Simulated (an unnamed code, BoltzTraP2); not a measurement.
## Band extrema and thermoelectric coefficients of CdS (Hawleyite)

Wanted: the gap, valleys, effective masses and constant-relaxation-time transport of CdS (Hawleyite).

Program: the unnamed code. Level of theory: DFT LDA, scalar-relativistic, plane waves, PAW. Results are calculated unless marked as measured.

## 1. Starting point

The structure is cubic, space group F-43m (No. 216). Conventional cell: a = 5.833 Å, b = 5.833 Å, c = 5.833 Å, α = 90.00°, β = 90.00°, γ = 90.00°. Nearest to Cd lie 4 S at 2.53 Å. Nearest to S lie 4 Cd at 2.53 Å. Farther neighbours and most contacts between anions are not listed.

## 2. A first look on a coarse mesh

A coarse mesh with broad smearing shows cheaply whether there is a gap and how far the cell is from rest. The later settings follow from it.

File input.yaml:

```yaml
crystal:
  lattice:
    - [0.0, 2.9165, 2.9165]
    - [2.9165, 0.0, 2.9165]
    - [2.9165, 2.9165, 0.0]
  atoms:
    - { symbol: Cd, position: [0.0, 0.0, 0.0] }
    - { symbol: S, position: [0.75, 0.75, 0.75] }
kpoints:
  mp_grid: { grid: [6, 6, 6] }
hamiltonian:
  xc: lda
scf:
  occupations: { method: gaussian, width: 0.1 }
output:
  forces: true
  stress: true
  eigenvalues: true
```

Command:

```sh
$ dft run input.yaml --threads 2 --pin off --max-ram 5120MiB --backend cpu --events-out ev --progress --plain --runs-dir out
```

Numbers of over 12 decimals in the logs are rounded to 6 here.

The log of the run:

```text
Engine: dft, x86_64-unknown-linux-gnu
Pseudopotentials: kind: paw
Pseudopotential: Cd, paw, valence charge 20, recommended cutoff 420 eV (normal), Cd.paw
Pseudopotential: S, paw, valence charge 6, recommended cutoff 420 eV (normal), S.paw
Functional definition: SPW92
  exchange = slater_x
  correlation = pw_c
Crystal: 2 atoms, lattice volume = 49.615 Å³
Basis set: ecut = 420 eV, 941 PW (Γ)
Bands: 17, of which v1, the nominal top of the filled ones, is band 13 counted from 1 (12 counted from 0)
Symmetry: 24 space group operations
Space group: F-43m (ITA 216), of the structure as read, at distance tolerance 3.7e-5 Å
k-points: 16 of 216 (time reversal used)
Non-local potential: Cd, projectors of the file, l = 0: 3, l = 1: 2, l = 2: 2, l = 3: 1
Non-local potential: S, projectors of the file, l = 0: 2, l = 1: 2, l = 2: 2
PAW form: soft (Blöchl's): semilocal exchange-correlation on the pseudo side does not see the compensation charge
PAW frozen core: Cd, regenerated for the run's functional, and the local potential with it (the file was generated under x = pbe(κ = 0.804, μ = 0.219515), c = pbe(β = 0.066725))
PAW frozen core: S, regenerated for the run's functional, and the local potential with it (the file was generated under x = pbe(κ = 0.804, μ = 0.219515), c = pbe(β = 0.066725))
PAW one-centre angular grid: Cd, 590 points (default); XC on 64 Gauss nodes
PAW one-centre angular grid: S, 110 points (default); XC on 64 Gauss nodes
Initial density: superposition of atomic densities (neutral atoms: chi_scale 0, normalization atom), corrected by the library's trained network
Initial wavefunctions: pseudopotential atomic-orbital guess
Functional: x = slater, c = lda
SCF iter   1: F=—  HF=-8988.637539 eV  |F-HF|=—  |Δ(HF+E_count)|=         —  Δρ=8.32e-3  dr2=3.38e-2  ethr=1.77e-3  ⟨swp⟩=5.1  Hψ=1308  notcnv=0
preconditioner: auto → none  [insulator: Δε(μ)=0.763 eV  Ē_g=12.135 eV  σ=0.100 eV  W_gap=1.00  n_scr=14 (ndim 8)  ℏωp=22.4 eV  f_vac=0.128  D(μ)=0.00/eV (n_scr^D=0)  ε∞_Penn≈4.4]
SCF iter   2: F=—  HF=-8988.627099 eV  |F-HF|=—  |Δ(HF+E_count)|=   1.04e-2  Δρ=2.54e-3  dr2=1.38e-3  ethr=1.30e-4  ⟨swp⟩=2.4  Hψ=561  notcnv=0
SCF iter   3: F=—  HF=-8988.626670 eV  |F-HF|=—  |Δ(HF+E_count)|=   4.29e-4  Δρ=1.12e-3  dr2=2.87e-4  ethr=5.31e-6  ⟨swp⟩=2.1  Hψ=416  notcnv=0
SCF iter   4: F=—  HF=-8988.626585 eV  |F-HF|=—  |Δ(HF+E_count)|=   8.53e-5  Δρ=4.62e-5  dr2=5.48e-7  ethr=1.10e-6  ⟨swp⟩=1.0  Hψ=272  notcnv=0
SCF iter   5: F=—  HF=-8988.626591 eV  |F-HF|=—  |Δ(HF+E_count)|=   5.81e-6  Δρ=7.88e-6  dr2=3.74e-8  ethr=2.11e-9  ⟨swp⟩=2.0  Hψ=464  notcnv=0
SCF iter   6: F=-8988.626591 eV  HF=-8988.626591 eV  |F-HF|=6.94e-9  |Δ(HF+E_count)|=   9.05e-9  Δρ=4.91e-6  dr2=6.75e-9  ethr=1.44e-10  ⟨swp⟩=2.5  Hψ=941  notcnv=0
SCF 1 converged in 6 iterations: F = -8988.626591 eV  dr2 = 6.75e-9
  greatest PAW one-centre occupation: 1.000 electrons in one spin orbital (limit 2), on the Cd atom at site 0 (counted from 0), in its partial waves of l = 0
SCF converged after 6 iterations
Free energy (F): -8988.626591 eV
Harris-Foulkes:  -8988.626591 eV  (|F-HF|=6.94e-9)
Internal energy: -8988.626591 eV  (E = F + TS)
E sigma→0 (E₀):  -8988.626591 eV
Fermi energy:    7.068172 eV
--- Per-component energies (eV) ---
  E_band       = -513.707452
  E_kinetic    = 611.795701
  E_local      = -4017.889481  (includes V_loc(G=0)·N_el)
  E_nonlocal   = 70.443132
  E_hartree    = 1838.782468
  E_xc         = -271.363408
  E_vxc        = -308.602502  (∫ρ·V_xc dr)
  E_paw        = -4516.333482  (= ΣΔE_a)
  E_vpaw       = -547.024754  (= ΣTr[D̂ρ^β])
  E_aug_tail   = 0.000013  (compensation charges beyond the density's cutoff)
  E_ewald      = -2704.981299
  E_core_change = 0.919766  (= ΣΔE_core)
  E_smearing   = -0.000000  (= −TS)
  E_closure    = 0.000000  (closes the sum)
  Σ components = -8988.626591   (vs F -8988.626591, Δ=0.00e0)
--- Forces (eV/Å), atoms counted from 1 ---
  atom   1  Cd    -0.00000000     0.00000000    -0.00000000
  atom   2  S      0.00000000     0.00000000     0.00000000
  max |Σ_I F_I| component: 1.39e-16 eV/Å
--- Stress (GPa, compression-positive) ---
       -2.450349       0.000000      -0.000000
        0.000000      -2.450349       0.000000
       -0.000000       0.000000      -2.450349
  P = ⅓ Tr σ = -2.4503 GPa (-24.503 kbar)
--- Band table (eV; the first three rows and the last of 16) ---
  k-point 0: bands = [... 9 lower, -0.6457, 6.6309, 6.6309, 6.6309, 7.4930, 12.9662, 12.9662, 12.9662]
  k-point 1: bands = [... 9 lower, -0.6467, 5.0449, 6.4206, 6.4206, 8.7131, 12.6022, 13.2856, 13.2856]
  k-point 2: bands = [... 9 lower, -0.6293, 3.1313, 6.0395, 6.0395, 9.3597, 13.1105, 13.5223, 13.5223]
  k-point 15: bands = [... 9 lower, -0.0514, 2.6070, 4.3955, 4.4675, 11.1387, 11.5527, 14.5841, 14.7520]
```

Wall time 5.5 s (2 threads of AMD EPYC 9B45 (Zen 5), shared host); peak memory 0.37 GiB.

The column dr2 measures how far the density is from self-consistency, as an energy; F and HF (Harris–Foulkes) agree once it is small.

This step gave:

```yaml
free_energy: -8988.6266 eV
pressure: -2.450 GPa
energy_per_atom: -4494.3133 eV
volume_per_atom: 24.81 Å³
vbm_k: 0, 0, 0
cbm_k: 0, 0, 0
gap_on_the_ground_state_mesh: 0.8621 eV
direct_gap_on_the_ground_state_mesh: 0.8621 eV
```

The cell starts stretched (-2.5 GPa), and the mesh shows a gap of 0.86 eV.

## 3. Relaxation

Band edges move by tens of meV for each per cent of volume, so cell and ions are relaxed before anything is read from the bands.

input.yaml, the sections that differ from step 2:

```yaml
kpoints:
  mp_grid: { grid: [8, 8, 8] }
scf:
  occupations: { method: gaussian, width: 0.02 }
relax:
  adjacent_minimum: "off"
  f_tol: 0.005
  max_steps: 80
  cell: { stress_tol: 0.05 }
# crystal, hamiltonian, output: as in step 2
```

The log of the run:

```text
[...]
Crystal: 2 atoms, lattice volume = 49.615 Å³
Basis set: ecut = 420 eV, 941 PW (Γ)
Bands: 17, of which v1, the nominal top of the filled ones, is band 13 counted from 1 (12 counted from 0)
Symmetry: 24 space group operations
[...]
k-points: 29 of 512 (time reversal used)
[...]
SCF iter   1: F=—  HF=-8988.640730 eV  |F-HF|=—  |Δ(HF+E_count)|=         —  Δρ=8.40e-3  dr2=3.49e-2  ethr=1.77e-3  ⟨swp⟩=5.9  Hψ=2506  notcnv=0
[...]
SCF iter   6: F=-8988.629430 eV  HF=-8988.629430 eV  |F-HF|=5.29e-9  |Δ(HF+E_count)|=   4.38e-9  Δρ=4.48e-6  dr2=5.01e-9  ethr=9.79e-11  ⟨swp⟩=2.0  Hψ=1692  notcnv=0
SCF 1 converged in 6 iterations: F = -8988.629430 eV  dr2 = 5.01e-9
[...]
relax step   1: F+E_penalty+E_count = -8988.62943009 eV  Δ(F+E_penalty+E_count) = +0.000e0 eV  max|allowed force component| = 1.527e-16 eV/Å  Δτ_max = 0.0000 Å  P = -2.458 GPa  Ω = 49.615 Å³  (6 SCF iters, dr2 threshold 1.00e-7 eV, accepted)
Crystal: 2 atoms, lattice volume = 47.689 Å³
[...]
iter 1 solved again at ethr=4.57e-6 eV; its pass at ethr=3.10e-3 eV (dr2=1.19e-3 eV) is discarded
[...]
SCF iter   5: F=-8988.644955 eV  HF=-8988.644955 eV  |F-HF|=7.79e-8  |Δ(HF+E_count)|=   1.59e-6  Δρ=1.83e-5  dr2=1.72e-7  ethr=7.69e-10  ⟨swp⟩=3.2  Hψ=2130  notcnv=0
SCF 2 converged in 5 iterations: F = -8988.644955 eV  dr2 = 1.72e-7
relax step   2: F+E_penalty+E_count = -8988.64495474 eV  Δ(F+E_penalty+E_count) = -1.552e-2 eV  max|allowed force component| = 2.082e-17 eV/Å  Δτ_max = 0.0000 Å  P = +0.002 GPa  Ω = 47.689 Å³  energy of the carried Pulay correction = +1.994e-4 eV  (5 SCF iters, dr2 threshold 2.00e-7 eV, accepted)
[...]
SCF iter   6: F=-8988.644742 eV  HF=-8988.644742 eV  |F-HF|=0.00e0  |Δ(HF+E_count)|=  1.82e-12  Δρ=3.61e-8  dr2=3.53e-13  ethr=1.00e-12  ⟨swp⟩=5.0  Hψ=1845  notcnv=0
SCF 3 converged in 6 iterations: F = -8988.644742 eV  dr2 = 3.53e-13
relax step   3: F+E_penalty+E_count = -8988.64474166 eV  Δ(F+E_penalty+E_count) = +2.131e-4 eV  max|allowed force component| = 1.619e-17 eV/Å  Δτ_max = 0.0000 Å  P = +0.003 GPa  Ω = 47.689 Å³  stress off target by 3.37e-3 GPa  SCF on the basis re-selected at this cell (its energy is not comparable with the rows above)  (6 SCF iters)
basis re-selected at this cell: Δ(F+E_penalty+E_count) = +2.131e-4 eV, ΔP = +0.002 GPa vs the last step (what re-selecting the basis moved, of the pressure what is left beyond the Pulay correction that the steps carried, after the strain that the cell walked since its last selection, with what the two solves' SCF thresholds leave and, on support functions, any second-order correction that the steps lacked; it is no m [...]
SCF converged after 6 iterations
Free energy (F): -8988.644742 eV
[...]
Internal energy: -8988.644742 eV  (E = F + TS)
E sigma→0 (E₀):  -8988.644742 eV
Fermi energy:    7.678642 eV
[...]
--- Stress (GPa, compression-positive) ---
        0.003373      -0.000000      -0.000000
       -0.000000       0.003373       0.000000
        0.000000      -0.000000       0.003373
  P = ⅓ Tr σ = 0.0034 GPa (0.034 kbar)
--- Band table (eV; the first three rows and the last of 29) ---
  k-point 0: bands = [... 9 lower, -0.1728, 7.2049, 7.2049, 7.2049, 8.1519, 13.5281, 13.5281, 13.5281]
  k-point 1: bands = [... 9 lower, -0.1743, 6.0889, 7.0698, 7.0698, 9.0466, 13.2644, 13.7388, 13.7388]
  k-point 2: bands = [... 9 lower, -0.1687, 4.5343, 6.7670, 6.7670, 9.8264, 13.2970, 14.0624, 14.0624]
  k-point 28: bands = [... 9 lower, 0.5353, 3.0004, 4.6887, 4.8203, 12.4308, 12.6280, 14.2714, 14.9864]
--- Relaxed structure (2 steps of the walk, 2 accepted, 1 SCFs on fresh bases) ---
  F+E_penalty+E_count = -8988.64474166 eV   max|allowed force component| = 1.619e-17 eV/Å   (the final SCF, on the basis selected at the relaxed cell)
  cell:  # Å, volume = 47.6889 Å³
    - [0, 2.878254, 2.878254]
    - [2.878254, 0, 2.878254]
    - [2.878254, 2.878254, 0]
  atoms:
    - { symbol: Cd, position: [0, 0, 0] }
    - { symbol: S, position: [0.750000, 0.750000, 0.750000] }
```

Elapsed: 1.3 s, on 2 threads; peak memory 0.44 GiB.

Relaxation path:

| step | energy less that of the first step (eV) | largest force component (eV/Å) | pressure (GPa) | volume (Å³) |
| --- | --- | --- | --- | --- |
| 1 | 0.0000 | 0.0000 | -2.46 | 49.62 |
| 2 | -0.0155 | 0.0000 | 0.00 | 47.69 |
| 3* | -0.0153 | 0.0000 | 0.00 | 47.69 |

Relaxation steps marked * repeat the geometry before them on a plane-wave basis chosen anew for their cell, so energy and pressure can jump there.

The run keeps the 24 symmetry operations that it works with, so distortions that break them were not tested.

| conventional cell, symmetrised | before | after | change |
| --- | --- | --- | --- |
| a (Å) | 5.833 | 5.757 | -1.3 % |
| b (Å) | 5.833 | 5.757 | -1.3 % |
| c (Å) | 5.833 | 5.757 | -1.3 % |
| volume (Å³/atom) | 24.81 | 23.84 | -3.9 % |

Final coordinates:

```xyz
2
Lattice="0.0000 2.8783 2.8783 2.8783 0.0000 2.8783 2.8783 2.8783 0.0000" Properties=species:S:1:pos:R:3 pbc="T T T"
Cd    0.0000    0.0000    0.0000
S     4.3174    4.3174    4.3174
```

Numbers from this step:

```
free energy                         : -8988.6447 eV
pressure                            : 0.003373 GPa
energy per atom                     : -4494.3224 eV
volume per atom                     : 23.84 Å³
gap on the ground-state mesh        : 0.9469 eV
direct gap on the ground-state mesh : 0.9469 eV
```

The relaxation ends with a pressure of 0.00 GPa.

## 4. Tight relaxation

The runs that follow take small differences, which need a base closer to rest than an ordinary relaxation gives.

input.yaml, the sections that differ from step 3:

```yaml
crystal:
  lattice:
    - [0.0, 2.8782541367, 2.8782541367]
    - [2.8782541367, 0.0, 2.8782541367]
    - [2.8782541367, 2.8782541367, 0.0]
  atoms:
    - { symbol: Cd, position: [0.0, 0.0, 0.0] }
    - { symbol: S, position: [0.75, 0.75, 0.75] }
scf:
  occupations: { method: fixed }
relax:
  adjacent_minimum: "off"
  f_tol: 0.001
  max_steps: 60
  cell: { stress_tol: 0.01 }
# kpoints, hamiltonian, output: as in step 3
```

The log of the run:

```text
[...]
Crystal: 2 atoms, lattice volume = 47.689 Å³
Basis set: ecut = 420 eV, 941 PW (Γ)
Bands: 17, of which v1, the nominal top of the filled ones, is band 13 counted from 1 (12 counted from 0)
Symmetry: 24 space group operations
[...]
k-points: 29 of 512 (time reversal used)
[...]
k-point 28: bands = [... 9 lower, 0.5353, 3.0004, 4.6887, 4.8203, 12.4308, 12.6280, 14.2714, 14.9864]
--- Relaxed structure (1 steps of the walk, 1 accepted, 1 SCFs on fresh bases) ---
[...]
cell:  # Å, volume = 47.6889 Å³
    - [0.0, 2.8782541367, 2.8782541367]
    - [2.8782541367, 0.0, 2.8782541367]
    - [2.8782541367, 2.8782541367, 0.0]
  atoms:
    - { symbol: Cd, position: [0.0, 0.0, 0.0] }
    - { symbol: S, position: [0.750000, 0.750000, 0.750000] }
[key lines of the parts left out:]
SCF converged after 6 iterations
Free energy (F): -8988.644742 eV
Fermi energy:    7.204945 eV
P = ⅓ Tr σ = 0.0034 GPa (0.034 kbar)
```

The job ended after 0.87 s (2 threads; peak memory 0.43 GiB).

Little changed from the start: no atom moved by 0.005 Å and no cell edge by 0.1 %.

Numbers from this step:

- pressure: 0.003372 GPa

## 5. Bands over the whole zone

Transport needs the bands over the whole zone. They are solved at fixed density on 20×20×20 points, with empty bands.

input.yaml, the sections that differ from step 4:

```yaml
kpoints:
  mp_grid: { grid: [8, 8, 8] }
  band_path:
    path:
      - [[0.0, 0.0, 0.0], [-0.5, -0.5, 0.0], [-0.375, -0.375, 0.25]]
      - [[-0.375, 0.0, 0.375], [0.0, 0.0, 0.0], [0.0, 0.0, 0.5], [-0.5, -0.25, 0.25], [-0.5, -0.5, 0.0]]
    npoints: 8
scf:
  occupations: { method: gaussian, width: 0.01 }
  n_extra_bands: 8
output:
  eigenvalues: true
  boltztrap: { nscf_kmesh: [20, 20, 20] }
checkpoint:
  read: start.run
  write: ck
  compress: false
  write_wavefunctions: false
  write_every: 100000
# crystal, hamiltonian: as in step 4
# relax: removed
```

The log of the run:

```text
[...]
Crystal: 2 atoms, lattice volume = 47.689 Å³
Basis set: ecut = 420 eV, 941 PW (Γ)
Bands: 21, of which v1, the nominal top of the filled ones, is band 13 counted from 1 (12 counted from 0)
Symmetry: 24 space group operations
[...]
k-points: 29 of 512 (time reversal used)
[...]
Stability of the state it starts from, as read at its close in the unpolarized treatment: not read negative (Ritz values of 1 − χ₀K, real part plus size of imaginary part, from 1.2 to 2.2, by its mixing steps under the symmetry group of the SCF that read it)
[...]
SCF iter   1: F=—  HF=-8988.644742 eV  |F-HF|=—  |Δ(HF+E_count)|=         —  Δρ=2.48e-7  dr2=1.43e-11  ethr=1.02e-7  ⟨swp⟩=3.2  Hψ=4778  notcnv=0
eigensolver tolerance schedule: the retry pair's looser diagonalisation over-reported the residual by 1857247.42 of it (diagonalisation noise at an unbounded share of the residual, at the tolerance the schedule requests for it); recorded, not acted on — ethr = c·dr2/N_el stays at c = 1.0e-1
[...]
SCF iter   2: F=-8988.644742 eV  HF=-8988.644742 eV  |F-HF|=9.09e-12  |Δ(HF+E_count)|=   3.17e-9  Δρ=1.68e-7  dr2=1.54e-11  ethr=1.00e-12  ⟨swp⟩=4.6  Hψ=1915  notcnv=0
SCF 1 converged in 2 iterations: F = -8988.644742 eV  dr2 = 1.54e-11
[...]
NSCF: frozen V_eff on 50 k-points
[...]
SCF converged after 2 iterations
Free energy (F): -8988.644742 eV
[...]
Internal energy: -8988.644742 eV  (E = F + TS)
E sigma→0 (E₀):  -8988.644742 eV
Fermi energy:    7.678467 eV
[...]
--- Band table (eV; the first three rows and the last of 29) ---
  k-point 0: bands = [... 9 lower, -0.1728, 7.2049, 7.2049, 7.2049, 8.1519, 13.5281, 13.5281, 13.5281, ... 4 higher]
  k-point 1: bands = [... 9 lower, -0.1743, 6.0889, 7.0698, 7.0698, 9.0466, 13.2644, 13.7388, 13.7388, ... 4 higher]
  k-point 2: bands = [... 9 lower, -0.1687, 4.5343, 6.7670, 6.7670, 9.8264, 13.2970, 14.0624, 14.0624, ... 4 higher]
  k-point 28: bands = [... 9 lower, 0.5353, 3.0004, 4.6887, 4.8203, 12.4308, 12.6280, 14.2714, 14.9864, ... 4 higher]
```

Run time: 2.8 s. Hardware: 2 threads; peak memory 0.46 GiB.

The electronic bands at the labelled points (eV, zero at the Fermi level of the run; v1 is the highest filled band, c1 the lowest empty one):

| point | v3 | v2 | v1 | c1 | c2 |
| --- | --- | --- | --- | --- | --- |
| Γ | -0.47 | -0.47 | -0.47 | 0.47 | 5.85 |
| halfway | -2.93 | -1.60 | -1.60 | 2.98 | 4.12 |
| X | -4.71 | -2.54 | -2.54 | 2.77 | 3.72 |
| halfway | -4.70 | -2.84 | -2.43 | 3.09 | 4.05 |
| U | -4.71 | -3.25 | -2.15 | 3.53 | 4.88 |
| jump to K | -4.71 | -3.25 | -2.15 | 3.53 | 4.88 |
| halfway | -3.41 | -1.99 | -0.94 | 3.04 | 5.44 |
| Γ | -0.47 | -0.47 | -0.47 | 0.47 | 5.85 |
| halfway | -3.14 | -0.91 | -0.91 | 2.15 | 5.62 |
| L | -5.24 | -1.30 | -1.30 | 2.34 | 6.35 |
| halfway | -4.92 | -2.59 | -1.82 | 3.80 | 5.11 |
| W | -4.68 | -2.99 | -2.86 | 4.75 | 4.95 |
| halfway | -4.70 | -2.77 | -2.70 | 3.52 | 4.25 |
| X | -4.71 | -2.54 | -2.54 | 2.77 | 3.72 |

The electronic bands as a text plot (rows in eV, shown from -5.2 to 3.7 only):

```
    3.5 |            +   ++   ++                             +
    3.2 |     +++++    ++       +                    +        ++
    2.8 |          ++++                             +           +
    2.4 |    +                   ++          +++++++
    2.0 |                                   +
    1.7 |  ++                      ++      +
    1.3 |                                ++
    0.9 | +                          +  +
    0.5 |+                            ++
    0.2 |
   -0.2 |
   -0.6 |**                      ***********
   -0.9 | ***                   *  ***  *   ***
   -1.3 |    *                ** **            ******
   -1.7 |  ** **           ***     **    **         ***
   -2.1 |       **       **     *                    * *
   -2.4 |    *    *******     **           *          * *      **
   -2.8 |     **       **        **                    * ******
   -3.2 |                *****              *           **
   -3.6 |       **              *
   -3.9 |                     **             **
   -4.3 |         *         **
   -4.7 |          *********                   *       **********
   -5.1 |                                       *******
         Γ           X  U|K            Γ         L        W     X
```

The path shows a direct gap of 0.95 eV (valence top at Γ, conduction bottom at Γ).

(Continued in part 2 of 2.)

[Launcher and loader lines and one remark on files are left out of these logs.]

[Logs are printed without paths, hosts, clocks, repeated set-up lines and the standing remarks that a program may print on its own settings, such as how far it seeks lower states.]

[Hosts, paths, dates, database ids (printed as entryN), source tags and the programs' standing remarks are cut or masked in the printed files.]
